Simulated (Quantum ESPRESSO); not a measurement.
# NaF (Villiaumite): band edges, effective masses and transport, part 2 of 4

Wanted: the gap, valleys, effective masses and constant-relaxation-time transport of NaF (Villiaumite).

Quantum ESPRESSO 7.5; DFT PBEsol, scalar-relativistic, plane waves, PseudoDojo norm-conserving pseudopotentials.

So far, gap on the ground-state mesh (eV): step 2 (a first look on a coarse mesh) 6.18.

## Step 3: Ground state

The self-consistent density of the unstrained cell, on which its band runs build.

File scf.in:

```
&CONTROL
  calculation = 'scf'
  prefix      = 'x'
  outdir      = './tmp'
  pseudo_dir  = './pseudo'
  tprnfor     = .true.
  tstress     = .true.
/
&SYSTEM
  ibrav       = 0
  nat         = 2
  ntyp        = 2
  ecutwfc     = 88.0
  occupations = 'fixed'
  nbnd        = 10
/
&ELECTRONS
  conv_thr         = 1.0d-12
  mixing_beta      = 0.7
  electron_maxstep = 100
/
ATOMIC_SPECIES
 Na     22.9898  Na.upf
 F      18.9984  F.upf
CELL_PARAMETERS angstrom
     0.000000000    2.320000000    2.320000000
     2.320000000    0.000000000    2.320000000
     2.320000000    2.320000000    0.000000000
ATOMIC_POSITIONS crystal
 Na     0.000000000   0.000000000   0.000000000
 F      0.500000000   0.500000000   0.500000000
K_POINTS automatic
 8 8 8 0 0 0
```

On the command line:

```
$ OMP_NUM_THREADS=1 mpirun -n 4 pw.x -nk 4 -in scf.in > scf.out
```

What it wrote:

```text
[banner, memory and clock lines left out]
Program PWSCF v.7.5

     Message from routine setup:
     using ibrav=0 with symmetry is DISCOURAGED, use correct ibrav instead

     G-vector sticks info

     bravais-lattice index     =            0
     lattice parameter (alat)  =       6.2001  a.u.
     unit-cell volume          =     168.5352 (a.u.)^3
     number of atoms/cell      =            2
     number of atomic types    =            2
     number of electrons       =        16.00
     number of Kohn-Sham states=           10
     kinetic-energy cutoff     =      88.0000  Ry
     charge density cutoff     =     352.0000  Ry
     scf convergence threshold =      1.0E-12
     mixing beta               =       0.7000
     number of iterations used =            8  plain     mixing
     Exchange-correlation= PBESOL
                           (   1   4  10   8   0   0   0)

     celldm(1)=   6.200145  celldm(2)=   0.000000  celldm(3)=   0.000000
     celldm(4)=   0.000000  celldm(5)=   0.000000  celldm(6)=   0.000000

     crystal axes: (cart. coord. in units of alat)
               a(1) = (   0.000000   0.707107   0.707107 )
               a(2) = (   0.707107   0.000000   0.707107 )
               a(3) = (   0.707107   0.707107   0.000000 )

     reciprocal axes: (cart. coord. in units 2 pi/alat)
               b(1) = ( -0.707107  0.707107  0.707107 )
               b(2) = (  0.707107 -0.707107  0.707107 )
               b(3) = (  0.707107  0.707107 -0.707107 )

     PseudoPot. # 1 for Na read from file:
     ./pseudo/Na.upf
     Pseudo is Norm-conserving, Zval =  9.0
     Using radial grid of 2016 points,  4 beta functions with:
                l(1) =   0
                l(2) =   0
                l(3) =   1
                l(4) =   1

     PseudoPot. # 2 for F  read from file:
     ./pseudo/F.upf
     Pseudo is Norm-conserving + core correction, Zval =  7.0
     Using radial grid of  832 points,  5 beta functions with:
                l(1) =   0
                l(2) =   0
                l(3) =   1
                l(4) =   1
                l(5) =   2

     atomic species   valence    mass     pseudopotential
     Na                9.00    22.98980     Na( 1.00)
     F                 7.00    18.99840     F ( 1.00)

     48 Sym. Ops., with inversion, found

   Cartesian axes

     site n.     atom                  positions (alat units)
         1        Na     tau(   1) = (   0.0000000   0.0000000   0.0000000  )
         2        F      tau(   2) = (   0.7071068   0.7071068   0.7071068  )

     number of k points=    29
                       cart. coord. in units 2pi/alat
        k(    1) = (   0.0000000   0.0000000   0.0000000), wk =   0.0039062
        k(    2) = (   0.0883883   0.0883883  -0.0883883), wk =   0.0312500
        k(    3) = (   0.1767767   0.1767767  -0.1767767), wk =   0.0312500
        k(    4) = (   0.2651650   0.2651650  -0.2651650), wk =   0.0312500
        k(    5) = (  -0.3535534  -0.3535534   0.3535534), wk =   0.0156250
        k(    6) = (   0.1767767   0.0000000   0.0000000), wk =   0.0234375
        k(    7) = (   0.2651650   0.0883883  -0.0883883), wk =   0.0937500
        k(    8) = (   0.3535534   0.1767767  -0.1767767), wk =   0.0937500
        k(    9) = (  -0.2651650  -0.4419417   0.4419417), wk =   0.0937500
        k(   10) = (  -0.1767767  -0.3535534   0.3535534), wk =   0.0937500
        k(   11) = (  -0.0883883  -0.2651650   0.2651650), wk =   0.0937500
        k(   12) = (   0.0000000  -0.1767767   0.1767767), wk =   0.0468750
        k(   13) = (   0.3535534   0.0000000   0.0000000), wk =   0.0234375
        k(   14) = (   0.4419417   0.0883883  -0.0883883), wk =   0.0937500
        k(   15) = (  -0.1767767  -0.5303301   0.5303301), wk =   0.0937500
        k(   16) = (  -0.0883883  -0.4419417   0.4419417), wk =   0.0937500
[...]
k(   22) = (   0.3535534   0.1767767   0.0000000), wk =   0.0937500
        k(   23) = (  -0.2651650  -0.4419417   0.6187184), wk =   0.1875000
        k(   24) = (  -0.1767767  -0.3535534   0.5303301), wk =   0.0937500
        k(   25) = (  -0.1767767  -0.5303301   0.7071068), wk =   0.0937500
        k(   26) = (  -0.0883883  -0.4419417   0.6187184), wk =   0.1875000
        k(   27) = (   0.0000000  -0.3535534   0.5303301), wk =   0.0937500
        k(   28) = (  -0.7071068   0.1767767  -0.0000000), wk =   0.0468750
        k(   29) = (  -0.7071068   0.3535534   0.0000000), wk =   0.0234375

     Dense  grid:    18883 G-vectors     FFT dimensions: (  40,  40,  40)

     Initial potential from superposition of free atoms

     starting charge      15.9936, renormalised to      16.0000
     Starting wfcs are    9 randomized atomic wfcs +    1 random wfcs

     per-process dynamical memory:    18.3 Mb

     Self-consistent Calculation

     iteration #  1     ecut=    88.00 Ry     beta= 0.70
     Davidson diagonalization with overlap
     ethr =  1.00E-02,  avg # of iterations =  3.9

     total energy              =    -140.52786027 Ry
     estimated scf accuracy    <       0.18968302 Ry

     iteration #  2     ecut=    88.00 Ry     beta= 0.70
     Davidson diagonalization with overlap
     ethr =  1.19E-03,  avg # of iterations =  2.0

     total energy              =    -140.57560011 Ry
     estimated scf accuracy    <       0.16417553 Ry

     iteration #  3     ecut=    88.00 Ry     beta= 0.70
     Davidson diagonalization with overlap
     ethr =  1.03E-03,  avg # of iterations =  2.2

     total energy              =    -140.60889845 Ry
     estimated scf accuracy    <       0.00123258 Ry

     iteration #  4     ecut=    88.00 Ry     beta= 0.70
     Davidson diagonalization with overlap
     ethr =  7.70E-06,  avg # of iterations =  2.4

     total energy              =    -140.60901361 Ry
     estimated scf accuracy    <       0.00006667 Ry

     iteration #  5     ecut=    88.00 Ry     beta= 0.70
     Davidson diagonalization with overlap
     ethr =  4.17E-07,  avg # of iterations =  1.3

     total energy              =    -140.60901737 Ry
     estimated scf accuracy    <       0.00000342 Ry

     iteration #  6     ecut=    88.00 Ry     beta= 0.70
     Davidson diagonalization with overlap
     ethr =  2.14E-08,  avg # of iterations =  2.0

     total energy              =    -140.60901846 Ry
     estimated scf accuracy    <       0.00000069 Ry

     iteration #  7     ecut=    88.00 Ry     beta= 0.70
     Davidson diagonalization with overlap
     ethr =  4.33E-09,  avg # of iterations =  2.0

     total energy              =    -140.60901851 Ry
     estimated scf accuracy    <       0.00000006 Ry

     iteration #  8     ecut=    88.00 Ry     beta= 0.70
     Davidson diagonalization with overlap
     ethr =  3.50E-10,  avg # of iterations =  1.9

     total energy              =    -140.60901851 Ry
     estimated scf accuracy    <          8.6E-09 Ry

     iteration #  9     ecut=    88.00 Ry     beta= 0.70
     Davidson diagonalization with overlap
     ethr =  5.40E-11,  avg # of iterations =  2.0

     total energy              =    -140.60901852 Ry
     estimated scf accuracy    <          1.1E-10 Ry

     iteration # 10     ecut=    88.00 Ry     beta= 0.70
     Davidson diagonalization with overlap
     ethr =  6.70E-13,  avg # of iterations =  2.0

     total energy              =    -140.60901852 Ry
     estimated scf accuracy    <          3.5E-12 Ry

     iteration # 11     ecut=    88.00 Ry     beta= 0.70
     Davidson diagonalization with overlap
     ethr =  1.00E-13,  avg # of iterations =  1.0

     End of self-consistent calculation

          k = 0.0000 0.0000 0.0000 (  2397 PWs)   bands (ev):

   -45.9631 -18.1676 -18.0149 -18.0149 -18.0149   0.8129   0.8129   0.8129
     6.9931  19.7136

          k = 0.0884 0.0884-0.0884 (  2340 PWs)   bands (ev):

   -45.9611 -18.4004 -18.0167 -18.0167 -17.7629   0.5154   0.7751   0.7751
     7.5385  17.9182

          k = 0.1768 0.1768-0.1768 (  2352 PWs)   bands (ev):

   -45.9564 -18.6369 -18.0210 -18.0210 -17.4795  -0.0879   0.6851   0.6851
     8.8509  15.8075

          k = 0.2652 0.2652-0.2652 (  2358 PWs)   bands (ev):

   -45.9517 -18.7901 -18.0254 -18.0254 -17.2785  -0.5916   0.5968   0.5968
    10.4055  14.1272

          k =-0.3536-0.3536 0.3536 (  2362 PWs)   bands (ev):

   -45.9497 -18.8429 -18.0272 -18.0272 -17.2057  -0.7808   0.5607   0.5607
    11.4309  13.1384

          k = 0.1768 0.0000 0.0000 (  2337 PWs)   bands (ev):

   -45.9605 -18.4155 -18.0226 -18.0226 -17.7339   0.4678   0.7477   0.7477
     7.7101  17.7359

          k = 0.2652 0.0884-0.0884 (  2343 PWs)   bands (ev):

   -45.9567 -18.5665 -18.0299 -18.0267 -17.5482   0.0399   0.6602   0.6663
     8.7493  16.1750

          k = 0.3536 0.1768-0.1768 (  2367 PWs)   bands (ev):

   -45.9520 -18.7059 -18.0343 -18.0331 -17.3668  -0.4162   0.5351   0.5797
    10.2299  14.6273

          k =-0.2652-0.4419 0.4419 (  2350 PWs)   bands (ev):

   -45.9491 -18.7791 -18.0418 -18.0332 -17.2652  -0.6636   0.4415   0.5374
    11.6218  13.3710

          k =-0.1768-0.3536 0.3536 (  2357 PWs)   bands (ev):

   -45.9498 -18.7714 -18.0469 -18.0273 -17.2760  -0.6102   0.4352   0.5630
    11.2120  13.7615

          k =-0.0884-0.2652 0.2652 (  2352 PWs)   bands (ev):

   -45.9535 -18.6851 -18.0436 -18.0200 -17.3969  -0.2802   0.5253   0.6428
     9.7087  15.1428

          k = 0.0000-0.1768 0.1768 (  2349 PWs)   bands (ev):

   -45.9583 -18.5398 -18.0310 -18.0157 -17.5902   0.1825   0.6696   0.7312
     8.3255  16.6675

          k = 0.3536 0.0000 0.0000 (  2333 PWs)   bands (ev):

   -45.9543 -18.5274 -18.0414 -18.0414 -17.5661  -0.0952   0.5986   0.5986
     9.4174  15.6674

          k = 0.4419 0.0884-0.0884 (  2356 PWs)   bands (ev):

   -45.9505 -18.5483 -18.0534 -18.0488 -17.5206  -0.3233   0.4611   0.5228
    10.6575  14.7576

          k =-0.1768-0.5303 0.5303 (  2346 PWs)   bands (ev):

   -45.9477 -18.5994 -18.0766 -18.0477 -17.4348  -0.4312   0.2399   0.4820
    12.1271  13.8377

          k =-0.0884-0.4419 0.4419 (  2340 PWs)   bands (ev):

   -45.9474 -18.6521 -18.0909 -18.0389 -17.3639  -0.4080   0.1041   0.4991
    12.4214  13.7249

          k = 0.0000-0.3536 0.3536 (  2337 PWs)   bands (ev):

[...]
k = 0.5303-0.0000 0.0000 (  2357 PWs)   bands (ev):

[...]
k =-0.0884-0.6187 0.6187 (  2350 PWs)   bands (ev):

[...]
k = 0.0000-0.5303 0.5303 (  2330 PWs)   bands (ev):

[...]
k =-0.7071 0.0000 0.0000 (  2346 PWs)   bands (ev):

[...]
k = 0.3536 0.1768 0.0000 (  2353 PWs)   bands (ev):

   -45.9529 -18.6211 -18.0516 -18.0293 -17.4564  -0.2250   0.4909   0.6015
     9.8688  15.2341

          k =-0.2652-0.4419 0.6187 (  2351 PWs)   bands (ev):

   -45.9492 -18.6656 -18.0665 -18.0389 -17.3745  -0.4286   0.3101   0.5154
    11.3290  14.2370

          k =-0.1768-0.3536 0.5303 (  2342 PWs)   bands (ev):

   -45.9476 -18.6819 -18.0697 -18.0460 -17.3427  -0.5008   0.2327   0.4770
    12.4346  13.3778

          k =-0.1768-0.5303 0.7071 (  2353 PWs)   bands (ev):

   -45.9477 -18.4978 -18.0723 -18.0685 -17.5380  -0.3748   0.3251   0.4227
    11.9145  14.2629

          k =-0.0884-0.4419 0.6187 (  2347 PWs)   bands (ev):

   -45.9462 -18.5034 -18.1060 -18.0735 -17.4890  -0.2807   0.0724   0.3744
    13.2384  13.7532

          k = 0.0000-0.3536 0.5303 (  2346 PWs)   bands (ev):

   -45.9468 -18.5792 -18.1014 -18.0579 -17.4204  -0.2725   0.0217   0.4232
    12.6590  14.0304

          k =-0.7071 0.1768-0.0000 (  2354 PWs)   bands (ev):

   -45.9456 -18.3209 -18.1431 -18.0810 -17.6502  -0.3597   0.2598   0.3234
    13.7951  14.9303

          k =-0.7071 0.3536 0.0000 (  2352 PWs)   bands (ev):

   -45.9455 -18.4459 -18.1119 -18.1119 -17.5078  -0.0663  -0.0663   0.2419
    13.8530  13.8530

     highest occupied, lowest unoccupied level (ev):     0.8129    6.9931

!    total energy              =    -140.60901852 Ry
     estimated scf accuracy    <          4.4E-14 Ry

     The total energy is the sum of the following terms:
     one-electron contribution =     -77.79886989 Ry
     hartree contribution      =      45.31109655 Ry
     xc contribution           =     -24.48633654 Ry
     ewald contribution        =     -83.63490864 Ry

     convergence has been achieved in  11 iterations

     Forces acting on atoms (cartesian axes, Ry/au):

     atom    1 type  1   force =     0.00000000   -0.00000000   -0.00000000
     atom    2 type  2   force =    -0.00000000    0.00000000    0.00000000

     Total force =     0.000000     Total SCF correction =     0.000000

     Computing stress (Cartesian axis) and pressure

          total   stress  (Ry/bohr**3)                   (kbar)     P=       -3.65
  -0.00002484   0.00000000   0.00000000           -3.65        0.00        0.00
   0.00000000  -0.00002484   0.00000000            0.00       -3.65        0.00
   0.00000000   0.00000000  -0.00002484            0.00        0.00       -3.65

     XML data file, charge density, pseudopotentials, collected wavefunctions
```

Run time: 4.4 s. Hardware: 4 MPI ranks of Arm Neoverse V1, shared host; peak memory 0.08 GiB; 17 s of CPU time.

Numbers from this step:

- pressure: -0.365 GPa

At this level the gap is 6.18 eV on the k-mesh of the self-consistent run, which can miss the band edges.

[end of part 2 of 4]

[Launcher and loader lines and one remark on files are left out of these logs.]

[Logs are printed without paths, hosts, clocks, repeated set-up lines and the standing remarks that a program may print on its own settings, such as how far it seeks lower states.]

[Hosts, paths, dates, database ids (printed as entryN), source tags and the programs' standing remarks are cut or masked in the printed files.]
